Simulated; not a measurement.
# Effective band structure of VIr3

Wanted: the spectral function A(k,E) of VIr3 along the parent's path. Spin–orbit coupling is left out of the bands unless a step names it.

Method: DFT, r2SCAN, plane-wave PAW, default files, scalar-relativistic.

### 1. Starting point

It takes space group Pm-3m (No. 221, cubic). The conventional cell has a = 3.812 Å, b = 3.812 Å, c = 3.812 Å, α = 90.00°, β = 90.00°, γ = 90.00°. Nearest to Ir lie 8 Ir at 2.70 Å and 4 V at 2.70 Å. Nearest to V lie 12 Ir at 2.70 Å. Farther neighbours are not listed.

### 2. Effective bands

The supercell folds the bands of 4 small cells together. Projecting each state on the small cell's wave vectors undoes that and gives the initial-state part of what angle-resolved photoemission maps, without matrix elements.

The input, input.yaml:

```yaml
crystal:
  lattice:
    - [3.812, 0.0, 0.0]
    - [0.0, 3.812, 0.0]
    - [0.0, 0.0, 3.812]
  atoms:
    - { symbol: Ir, position: [0.5, 0.5, 0.0], spin: 0.6 }
    - { symbol: Ir, position: [0.5, 0.0, 0.5], spin: 0.6 }
    - { symbol: Ir, position: [0.0, 0.5, 0.5], spin: 0.6 }
    - { symbol: V, position: [0.0, 0.0, 0.0], spin: 2.0 }
magnetization:
  spin_polarized: true
kpoints:
  mp_grid: { grid: [10, 10, 10] }
  band_path:
    path:
      - [[0.0, 0.0, 0.0], [0.0, 0.5, 0.0], [0.5, 0.5, 0.0], [0.0, 0.0, 0.0], [0.5, 0.5, 0.5], [0.0, 0.5, 0.0]]
      - [[0.5, 0.5, 0.5], [0.5, 0.5, 0.0]]
    npoints: 8
scf:
  occupations: { method: fermi_dirac, width: 0.05 }
  n_extra_bands: 10
hamiltonian:
  xc: r2scan
  pseudopotentials: { kind: paw }
output:
  forces: true
  stress: true
  dos:
    projected: true
    de: 0.05
    e_range: [-30, 12]
    nscf_kmesh: { grid: [12, 12, 12] }
  fatbands: true
  eigenstates:
    kpoints:
      - [0.0, 0.0, 0.0]
      - [0.0, 0.08333333, 0.0]
      - [0.0, 0.16666667, 0.0]
      - [0.0, 0.25, 0.0]
      - [0.0, 0.33333333, 0.0]
      - [0.0, 0.41666667, 0.0]
      # [... 44 more points ...]
      - [0.16666667, 0.0, 0.0]
      - [0.08333333, 0.0, 0.0]
    e_range: [-9.0, 4.0]
    unfold: { supercell_matrix: [[-1, 1, 1], [1, -1, 1], [1, 1, -1]] }
  write_density: true
  write_potential: true
  elf: true
  volumetric_format: npy
```

Command:

```
dft run input.yaml --threads 2 --pin off --max-ram 6144MiB --backend cpu --events-out ev --progress --plain --runs-dir out
```

Numbers of over 12 decimals in the logs are rounded to 6 here.

Log:

```text
scf.n_extra_bands = 10 over 32 filled bands (N_el = 64.0): the run solves 42 bands
Engine: dft, aarch64-unknown-linux-gnu
Pseudopotentials: kind: paw
Pseudopotential: Ir, paw, valence charge 17, recommended cutoff 500 eV (meta_gga), Ir.paw
Pseudopotential: V, paw, valence charge 13, recommended cutoff 500 eV (meta_gga), V.paw
Functional definition: r2SCAN
  parameter k0 = 0.174
  parameter k1 = 0.065
  parameter a1 = 4.9479
  exchange = r2scan_x(k0 = k0, k1 = k1, a1 = a1)
  correlation = r2scan_c
Crystal: 4 atoms, lattice volume = 55.393 Å³
Basis set: ecut = 500 eV, 1365 PW (Γ), exchange–correlation on 120×120×120 points (64 copies of the dense FFT grid, shifted against one another)
Bands: 42, of which v1, the nominal top of the filled ones, is band 32 counted from 1 (31 counted from 0)
Symmetry: 48 space group operations
Space group: Pm-3m (ITA 221), of the structure as read, at distance tolerance 3.8e-5 Å
Magnetic group: BNS 221.92 (UNI 1594), of the structure as read, at distance tolerance 3.8e-5 Å
k-points: 56 of 1000
Non-local potential: Ir, projectors of the file, l = 0: 3, l = 1: 2, l = 2: 2, l = 3: 1
Non-local potential: V, projectors of the file, l = 0: 3, l = 1: 2, l = 2: 3, l = 3: 1
PAW form: soft (Blöchl's): semilocal exchange-correlation on the pseudo side does not see the compensation charge
PAW frozen core: Ir, regenerated for the run's functional (the file was generated under x = pbe(κ = 0.804, μ = 0.219515), c = pbe(β = 0.066725))
PAW frozen core: V, regenerated for the run's functional (the file was generated under x = pbe(κ = 0.804, μ = 0.219515), c = pbe(β = 0.066725))
PAW one-centre angular grid: Ir, 590 points (default); XC on 160 Gauss nodes
PAW one-centre angular grid: V, 590 points (default); XC on 160 Gauss nodes
Initial density: superposition of atomic densities (chi_scale 0.1, normalization cell, long waves kept (reshape's long-wave potential 0.00 eV rms))
Starting moments: Σ|m| = 3.8 μB on 4 of 4 sites
Initial wavefunctions: pseudopotential atomic-orbital guess
Functional: x = r2scan, c = r2scan; τ floored in thin density (d = 2e-4 eV/Å³)
SCF iter   1: F=—  HF=-38764.523918 eV  |F-HF|=—  |Δ(HF+E_count)|=         —  Δρ=5.38e-2 (↑5.38e-2 ↓3.70e-2)  dr2=3.24e0  dr2_τ=7.92e-2  dr2_m=4.53e-1  M=1.696 μB ∫|m|=1.779 μB  β_m=0.54  ethr=3.10e-3  ⟨swp⟩=5.8  Hψ=15429  notcnv=0  defer=9
Mixer restart at iter 1: flushing history
preconditioner: auto → Kerker (q_TF=auto, 2.795 Å⁻¹)  [metal: Δε(μ)=0.005 eV  Ē_g=8.211 eV  σ=0.050 eV  W_gap=0.03  n_scr=18 (ndim 8)  ℏωp=28.2 eV  f_vac=0.000  D(μ)=2.74/eV (n_scr^D=26)]
spin=Collinear: Kerker preconditioning applied to the charge; magnetization (m = ρ↑ − ρ↓) channel mixes plain (no charge-response kernel on spin).
SCF iter   2: F=—  HF=-38764.396397 eV  |F-HF|=—  |Δ(HF+E_count)|=   1.28e-1  Δρ=3.37e-2 (↑3.37e-2 ↓2.43e-2)  dr2=1.52e0  dr2_τ=1.27e-2  dr2_m=1.45e-1  M=1.480 μB ∫|m|=1.662 μB  β_m=1.00  ethr=3.10e-3  ⟨swp⟩=2.0  Hψ=6409  notcnv=0  defer=238  κ⁻¹=1.0e0(r=1)
SCF iter   3: F=—  HF=-38764.878494 eV  |F-HF|=—  |Δ(HF+E_count)|=   4.82e-1  Δρ=9.05e-3 (↑9.05e-3 ↓8.40e-3)  dr2=1.48e-1  dr2_τ=1.93e-3  dr2_m=8.12e-3  M=0.963 μB ∫|m|=1.419 μB  β_m=1.00  ethr=2.38e-3  ⟨swp⟩=2.0  Hψ=7153  notcnv=0  defer=239  κ⁻¹=7.0e-2(r=2)
SCF iter   4: F=—  HF=-38765.471847 eV  |F-HF|=—  |Δ(HF+E_count)|=         —  Δρ=2.75e-2 (↑2.75e-2 ↓2.54e-2)  dr2=5.93e-2  dr2_τ=1.35e-2  dr2_m=3.30e-1  M=0.057 μB ∫|m|=0.825 μB  β_m=1.00  ethr=2.31e-4  ⟨swp⟩=2.4  Hψ=7586  notcnv=0  defer=253
Mixer restart at iter 4: flushing history
SCF iter   5: F=—  HF=-38765.328457 eV  |F-HF|=—  |Δ(HF+E_count)|=   1.43e-1  Δρ=1.26e-2 (↑1.26e-2 ↓2.30e-3)  dr2=1.43e-1  dr2_τ=3.34e-3  dr2_m=1.83e-2  M=0.078 μB ∫|m|=0.530 μB  β_m=0.78  ethr=7.81e-5  ⟨swp⟩=2.5  Hψ=9003  notcnv=0  defer=255
SCF iter   6: F=—  HF=-38765.365781 eV  |F-HF|=—  |Δ(HF+E_count)|=   3.73e-2  Δρ=9.43e-3 (↑9.43e-3 ↓1.87e-3)  dr2=8.16e-2  dr2_τ=6.08e-4  dr2_m=1.13e-2  M=0.063 μB ∫|m|=0.378 μB  β_m=0.39  ethr=7.81e-5  ⟨swp⟩=2.1  Hψ=6625  notcnv=0  defer=254  κ⁻¹=1.0e0(r=1)
SCF iter   7: F=—  HF=-38765.378009 eV  |F-HF|=—  |Δ(HF+E_count)|=   1.22e-2  Δρ=2.85e-3 (↑2.24e-3 ↓2.85e-3)  dr2=5.55e-3  dr2_τ=1.63e-4  dr2_m=1.66e-3  M=0.016 μB ∫|m|=0.024 μB  β_m=0.34  ethr=7.81e-5  ⟨swp⟩=2.7  Hψ=8929  notcnv=0  defer=254  κ⁻¹=2.1e-2(r=2)
SCF iter   8: F=—  HF=-38765.375371 eV  |F-HF|=—  |Δ(HF+E_count)|=   2.64e-3  Δρ=2.14e-3 (↑1.36e-3 ↓2.14e-3)  dr2=2.23e-3  dr2_τ=1.12e-4  dr2_m=4.71e-4  M=0.006 μB ∫|m|=0.037 μB  β_m=0.44  ethr=8.67e-6  ⟨swp⟩=2.3  Hψ=8395  notcnv=0  defer=227  κ⁻¹=9.1e-3(r=3)
SCF iter   9: F=—  HF=-38765.381715 eV  |F-HF|=—  |Δ(HF+E_count)|=   6.34e-3  Δρ=3.97e-4 (↑2.89e-4 ↓3.97e-4)  dr2=5.46e-5  dr2_τ=3.71e-6  dr2_m=2.96e-5  M=0.006 μB ∫|m|=0.035 μB  β_m=0.37  ethr=3.49e-6  ⟨swp⟩=2.0  Hψ=8836  notcnv=0  defer=230  κ⁻¹=1.5e-4(r=4)
SCF iter  10: F=—  HF=-38765.381770 eV  |F-HF|=—  |Δ(HF+E_count)|=   5.43e-5  Δρ=4.00e-4 (↑1.44e-4 ↓4.00e-4)  dr2=1.18e-4  dr2_τ=2.05e-6  dr2_m=1.97e-5  M=0.005 μB ∫|m|=0.029 μB  β_m=0.48  ethr=8.52e-8  ⟨swp⟩=2.0  Hψ=7958  notcnv=0  defer=230  κ⁻¹=1.5e-4(r=5)
SCF iter  11: F=—  HF=-38765.381785 eV  |F-HF|=—  |Δ(HF+E_count)|=   1.54e-5  Δρ=3.98e-4 (↑1.46e-4 ↓3.98e-4)  dr2=1.01e-4  dr2_τ=1.68e-6  dr2_m=2.58e-5  M=0.005 μB ∫|m|=0.030 μB  β_m=0.66  ethr=8.52e-8  ⟨swp⟩=1.3  Hψ=4808  notcnv=0  defer=230  κ⁻¹=2.8e-6(r=6)
SCF iter  12: F=—  HF=-38765.381820 eV  |F-HF|=—  |Δ(HF+E_count)|=   3.53e-5  Δρ=2.18e-4 (↑2.18e-4 ↓1.95e-4)  dr2=6.71e-6  dr2_τ=7.60e-7  dr2_m=1.92e-5  M=0.003 μB ∫|m|=0.015 μB  β_m=0.39  ethr=8.52e-8  ⟨swp⟩=2.0  Hψ=7168  notcnv=0  defer=230  κ⁻¹=9.6e-7(r=7)
SCF iter  13: F=—  HF=-38765.381825 eV  |F-HF|=—  |Δ(HF+E_count)|=   5.11e-6  Δρ=1.39e-4 (↑7.14e-5 ↓1.39e-4)  dr2=3.71e-5  dr2_τ=2.74e-7  dr2_m=1.26e-6  M=0.000 μB ∫|m|=0.001 μB  β_m=0.87  ethr=1.05e-8  ⟨swp⟩=2.3  Hψ=8381  notcnv=0  defer=227  κ⁻¹=7.5e-7(r=8)
SCF iter  14: F=—  HF=-38765.381827 eV  |F-HF|=—  |Δ(HF+E_count)|=   1.73e-6  Δρ=2.83e-5 (↑1.59e-5 ↓2.83e-5)  dr2=3.10e-7  dr2_τ=1.29e-8  dr2_m=1.53e-7  M=-0.000 μB ∫|m|=0.004 μB  β_m=1.00  ethr=1.05e-8  ⟨swp⟩=2.1  Hψ=8007  notcnv=0  defer=227  κ⁻¹=8.6e-7(r=8)
SCF iter  15: F=—  HF=-38765.381828 eV  |F-HF|=—  |Δ(HF+E_count)|=   1.10e-6  Δρ=1.50e-5 (↑9.72e-6 ↓1.50e-5)  dr2=2.11e-7  dr2_τ=4.24e-9  dr2_m=2.21e-8  M=-0.000 μB ∫|m|=0.002 μB  β_m=0.30  ethr=4.84e-10  ⟨swp⟩=2.0  Hψ=7763  notcnv=0  defer=227  κ⁻¹=2.2e-6(r=8)
SCF iter  16: F=—  HF=-38765.381829 eV  |F-HF|=—  |Δ(HF+E_count)|=   7.17e-7  Δρ=8.94e-6 (↑7.60e-6 ↓8.94e-6)  dr2=3.11e-8  dr2_τ=9.89e-10  dr2_m=2.60e-8  M=-0.000 μB ∫|m|=0.001 μB  β_m=0.31  ethr=3.30e-10  ⟨swp⟩=2.0  Hψ=7992  notcnv=0  defer=227  κ⁻¹=3.7e-7(r=8)
SCF iter  17: F=—  HF=-38765.381829 eV  |F-HF|=—  |Δ(HF+E_count)|=   1.00e-8  Δρ=5.76e-6 (↑4.65e-6 ↓5.76e-6)  dr2=8.88e-9  dr2_τ=3.19e-10  dr2_m=1.19e-8  M=-0.000 μB ∫|m|=0.000 μB  β_m=0.30  ethr=4.86e-11  ⟨swp⟩=2.0  Hψ=7958  notcnv=0  defer=227  κ⁻¹=1.9e-5(r=8)
SCF iter  18: F=—  HF=-38765.381829 eV  |F-HF|=—  |Δ(HF+E_count)|=   6.19e-8  Δρ=1.98e-6 (↑1.78e-6 ↓1.98e-6)  dr2=8.38e-10  dr2_τ=1.52e-10  dr2_m=1.29e-9  M=0.000 μB ∫|m|=0.000 μB  β_m=0.38  ethr=1.39e-11  ⟨swp⟩=2.1  Hψ=8184  notcnv=0  defer=227  κ⁻¹=1.3e-6(r=8)
SCF iter  19: F=—  HF=-38765.381829 eV  |F-HF|=—  |Δ(HF+E_count)|=   4.63e-9  Δρ=1.11e-6 (↑1.11e-6 ↓8.08e-7)  dr2=1.32e-9  dr2_τ=3.36e-11  dr2_m=2.05e-10  M=-0.000 μB ∫|m|=0.000 μB  β_m=0.30  ethr=1.31e-12  ⟨swp⟩=2.0  Hψ=7958  notcnv=0  defer=227  κ⁻¹=1.3e-6(r=8)
SCF iter  20: F=-38765.381829 eV  HF=-38765.381829 eV  |F-HF|=8.73e-11  |Δ(HF+E_count)|=   1.22e-9  Δρ=3.00e-7 (↑2.33e-7 ↓3.00e-7)  dr2=2.00e-10  dr2_τ=2.15e-12  dr2_m=6.85e-12  M=-0.000 μB ∫|m|=0.000 μB  ethr=1.31e-12  ⟨swp⟩=9.3  Hψ=24700  notcnv=0
SCF 1 converged in 20 iterations: F = -38765.381829 eV  dr2 = 2.00e-10
  greatest PAW one-centre occupation: 1.000 electrons in one spin orbital (limit 2), on the Ir atom at site 1 (counted from 0), in its partial waves of l = 0
WARN: the starting moments were not kept: the SCF closed with an absolute magnetisation of 1.7e-5 μB, where they sum to 3.8 μB in size (4 sites). That is at most 0.1 of that sum. Measured as dr2_m measures the in/out step, that magnetisation stands 9.7e-11 eV from none, at or under the dr2_threshold of 1.0e-7 eV: it is no larger than a step whose dr2_m would equal this threshold. The system may hold no moment; this S [...]
this state was not tested for a lower state beside it, because the mixer in use, unlike msr1, does not test its closes by its own steps (another_mixer; see scf.mixing.algorithm and scf.lower_state_search)
NSCF: frozen V_eff on 50 k-points
NSCF: frozen V_eff on 84 k-points
[...]
SCF converged after 20 iterations
Magnetization: -0.0000 μB (32.0000 up, 32.0000 down)
Absolute magnetization: 0.0000 μB (∫|ρ↑−ρ↓|, with the PAW one-centre terms)
Spin contamination: 0.0000 ħ² per cell (⟨S²⟩ above its minimum at these occupations)
Per-site moments (μB) at R_I (Å): [(1.8670337876053051e-6, 1.111890), (1.8670337879958172e-6, 1.111890), (1.8670337877889834e-6, 1.111890), (-9.460512568904288e-6, 1.111890)]
Free energy (F): -38765.381829 eV
Harris-Foulkes:  -38765.381829 eV  (|F-HF|=8.73e-11)
Internal energy: -38765.369075 eV  (E = F + TS)
E sigma→0 (E₀):  -38765.375452 eV
Entropy (-TS):   -0.012754 eV (-3.189 meV/atom)
Fermi energy:    23.636898 eV
--- Per-component energies (eV) ---
  E_band       = -472.761304
  E_kinetic    = 2206.077392
  E_local      = -4105.345809  (includes V_loc(G=0)·N_el)
  E_nonlocal   = 173.496289
  E_hartree    = 1643.454028
  E_xc         = -894.629993
  E_vxc        = -1187.547319  (∫ρ·V_xc dr)
  E_paw        = -28868.724463  (= ΣΔE_a)
  E_vpaw       = -921.071016  (= ΣTr[D̂ρ^β])
  E_aug_tail   = 0.000195  (compensation charges beyond the density's cutoff)
  E_vtau       = 74.720898  (kinetic-family band-sum trace: ∫τ·v_τ [+ j·A + Jᵃ·Aᵃ] dr)
  E_ewald      = -8918.480253
  E_core_change = -1.216461  (= ΣΔE_core)
  E_smearing   = -0.012754  (= −TS)
  E_closure    = 0.000000  (closes the sum)
  Σ components = -38765.381829   (vs F -38765.381829, Δ=0.00e0)
--- Forces (eV/Å), atoms counted from 1 ---
  atom   1  Ir     0.00000000     0.00000000    -0.00000000
  atom   2  Ir     0.00000000    -0.00000000    -0.00000000
  atom   3  Ir     0.00000000     0.00000000     0.00000000
  atom   4  V      0.00000000     0.00000000     0.00000000
  max |Σ_I F_I| component: 7.94e-29 eV/Å
--- Stress (GPa, compression-positive) ---
       -0.681972       0.000000       0.000000
        0.000000      -0.681972       0.000000
        0.000000       0.000000      -0.681972
  P = ⅓ Tr σ = -0.6820 GPa (-6.820 kbar)
--- Band table (eV; the first three rows and the last of 112) ---
  k-point 0 ↑: bands = [... 28 lower, 24.9774, 25.5125, 25.5125, 25.6956, 25.6956, 25.6956, 25.9470, 25.9470, ... 6 higher]
  k-point 1 ↑: bands = [... 28 lower, 24.4045, 24.4045, 24.8004, 25.2606, 25.4399, 25.4607, 25.6583, 25.6583, ... 6 higher]
  k-point 2 ↑: bands = [... 28 lower, 23.0688, 23.3179, 23.9657, 24.2680, 25.0290, 25.1304, 25.1304, 25.2757, ... 6 higher]
  k-point 55 ↓: bands = [... 28 lower, 23.3359, 23.3520, 23.3520, 23.3520, 25.0473, 25.0473, 25.0473, 25.4629, ... 6 higher]
```

Elapsed: 1.9 min, on 2 threads of Arm Neoverse N1, shared host; peak memory 0.65 GiB; 3.7 min of CPU time.

This step gave:

```yaml
free_energy: -38765.3818 eV
energy_at_zero_smearing: -38765.3755 eV
smearing_term_ts: 0.01275 eV
fermi_energy: 23.64 eV
symmetry_operations: 48
pressure: -0.6820 GPa
zero_of_energy: Fermi level
share_of_occupied_states_in_no_projected_shell: 0.0237 of the occupied states in the window
dos_at_the_fermi_level: 1.814 states/eV/cell
```

A(k,E), total, spin up over k along the path and E. Zero: Fermi level.

Ten even steps from '0' (0.01 eV⁻¹) to '9' (3.40 eV⁻¹), each cell a mean:
```
000001930000100000000130012337
000017632100010000000442221124
000134222210021000003421210012
001143021121011000134000110111
002430001012101000020000001010
531211011100001355100120000020
220000001101101423520220100100
022210002011223000121002011110
005220001212152000011101100100
122210000102334211463221200000
962100000110122699425322100100
231000000021111322201122101100
002100000002102000121232122000
001100000012120000000001132000
000000000133210000000000234100
000000001222100000000000221200
000220003210000000000000210210
000023133201100000000001101242
000133531000100000000112000125
000001110000010000001331000011
000100000000020000012000000000
001100000000001000010000000000
```
Columns: k along the path (Å⁻¹) from 0 to 7.40 (not evenly spaced); rows upwards: E (eV) from -8.71 to 2.44.

A(k,E), total, spin dn over k along the path and E. Zero: Fermi level.

Ten even steps from '0' (0.01 eV⁻¹) to '9' (3.40 eV⁻¹), each cell a mean:
```
000001930000100000000130012337
000017632100010000000442221124
000134222210021000003421210012
001143021121011000134000110111
002430001012101000020000001010
531211011100001355100120000020
220000001101101423520220100100
022210002011223000121002011110
005220001212152000011101100100
122210000102334211463221200000
962100000110122699425322100100
231000000021111322201122101100
002100000002102000121232122000
001100000012120000000001132000
000000000133210000000000234100
000000001222100000000000221200
000220003210000000000000210210
000023133201100000000001101242
000133531000100000000112000125
000001110000010000001331000011
000100000000020000012000000000
001100000000001000010000000000
```
Columns: k along the path (Å⁻¹) from 0 to 7.40 (not evenly spaced); rows upwards: E (eV) from -8.71 to 2.44.

Electronic bands along the path, in eV, zero at the Fermi level; # counts the bands kept:

```csv
point,up #15,up #16,up #17,up #18,down #15,down #16,down #17,down #18
Γ,1.87,2.05,2.05,2.05,1.87,2.05,2.05,2.05
halfway,-0.29,0.27,1.15,1.16,-0.29,0.27,1.15,1.16
X,-1.50,-0.11,-0.11,0.11,-1.50,-0.11,-0.11,0.11
halfway,-1.24,-0.98,-0.36,0.46,-1.24,-0.98,-0.36,0.46
M,-2.21,-1.03,-0.97,0.22,-2.21,-1.03,-0.97,0.22
halfway,-0.32,-0.09,0.80,0.86,-0.32,-0.09,0.80,0.86
Γ,1.87,2.05,2.05,2.05,1.87,2.05,2.05,2.05
halfway,-1.22,-1.22,0.44,0.44,-1.22,-1.22,0.44,0.44
R,-0.29,-0.29,1.41,1.41,-0.29,-0.29,1.41,1.41
halfway,-2.00,-0.98,1.01,1.01,-2.00,-0.98,1.01,1.01
X,-1.50,-0.11,-0.11,0.11,-1.50,-0.11,-0.11,0.11
jump to R,-0.29,-0.29,1.41,1.41,-0.29,-0.29,1.41,1.41
halfway,-1.81,-1.66,0.44,1.08,-1.81,-1.66,0.44,1.08
M,-2.21,-1.03,-0.97,0.22,-2.21,-1.03,-0.97,0.22
```

Of the projections kept (Ir s, Ir d, V s, V d, not projected), the largest for each band there; the rest of the weight can lie on other orbitals:

```csv
point,up #15,up #16,up #17,up #18,down #15,down #16,down #17,down #18
Γ,V d 0.65,Ir d 1.00,Ir d 1.00,Ir d 1.00,V d 0.65,Ir d 1.00,Ir d 1.00,Ir d 1.00
X,Ir d 0.92,V d 0.81,V d 0.81,Ir d 1.00,Ir d 0.92,V d 0.81,V d 0.81,Ir d 1.00
M,V d 0.70,Ir d 1.00,Ir d 1.00,V d 1.00,V d 0.70,Ir d 1.00,Ir d 1.00,V d 1.00
Γ,V d 0.65,Ir d 1.00,Ir d 1.00,Ir d 1.00,V d 0.65,Ir d 1.00,Ir d 1.00,Ir d 1.00
R,not projected 1.00,not projected 1.00,Ir d 1.00,Ir d 1.00,not projected 1.00,not projected 1.00,Ir d 1.00,Ir d 1.00
X,Ir d 0.92,V d 0.81,V d 0.81,Ir d 1.00,Ir d 0.92,V d 0.81,V d 0.81,Ir d 1.00
```

Peaks of A(k,E) at the labelled points: for each region the eleven nearest the zero at most, each over 6 % of that point's highest, and the highest may be left out; weight and spread sum the levels within three half widths or 0.3 eV, so near peaks share levels. Peaks of the spectral function, the first 40 of 47 rows:

```csv
point,weight on,E (eV),A (1/eV),weight near the peak,rms spread of levels (eV)
Γ,total,-6.79,0.717,0.415,0.139
Γ,total,-2.93,11.43,5.371,0
Γ,total,-0.45,7.415,3.482,0
Γ,total,1.87,0.905,0.806,0.223
Γ,total,2.31,1.053,0.806,0.223
X,total,-7.77,1.615,0.653,0
X,total,-7.09,3.594,3.195,0.155
X,total,-6.79,4.565,3.195,0.155
X,total,1.35,1.981,0.667,0
X,total,2.07,7.462,7.065,0.174
X,total,2.29,9.56,7.065,0.174
U,total,-6.61,2.307,0.984,0.063
U,total,-6.13,2.733,1.171,0.074
U,total,-5.45,3.737,1.712,0.031
U,total,-3.97,0.635,0.257,0
U,total,-2.03,3.644,1.835,0.087
U,total,-1.45,0.926,0.392,0.139
U,total,-0.33,2.424,1.114,0.034
U,total,0.89,2.278,1.26,0.122
U,total,1.57,3.109,1.511,0.097
K,total,-6.61,2.307,0.984,0.063
K,total,-6.13,2.733,1.171,0.074
K,total,-5.45,3.737,1.712,0.031
K,total,-3.97,0.635,0.257,0
K,total,-2.03,3.644,1.835,0.087
K,total,-1.45,0.926,0.392,0.139
K,total,-0.33,2.424,1.114,0.034
K,total,0.89,2.278,1.26,0.122
K,total,1.57,3.109,1.511,0.097
L,total,-7.59,3.374,2,0.143
L,total,-3.87,3.336,1.5,0
L,total,-3.09,3.392,1.5,0
L,total,-2.29,2.29,1,0
L,total,-0.29,4.299,2,0.007
L,total,1.41,3.754,3,0.208
L,total,1.85,4.947,4,0.23
W,total,-6.31,2.209,0.998,0
W,total,-5.07,2.806,2.913,0.156
W,total,-4.77,4.72,2.992,0.173
W,total,-3.91,3.798,1.697,0
```

(Continued in part 2 of 2.)

[Logs are printed without paths, hosts, clocks, repeated set-up lines and the standing remarks that a program may print on its own settings, such as how far it seeks lower states.]

[Hosts, paths, dates, database ids (printed as entryN), source tags and the programs' standing remarks are cut or masked in the printed files.]

[Maps of the electrostatic potential energy from the program leave out the sawtooth potential of an applied field or a dipole correction, so their vacuum need not be flat; work functions include it.]
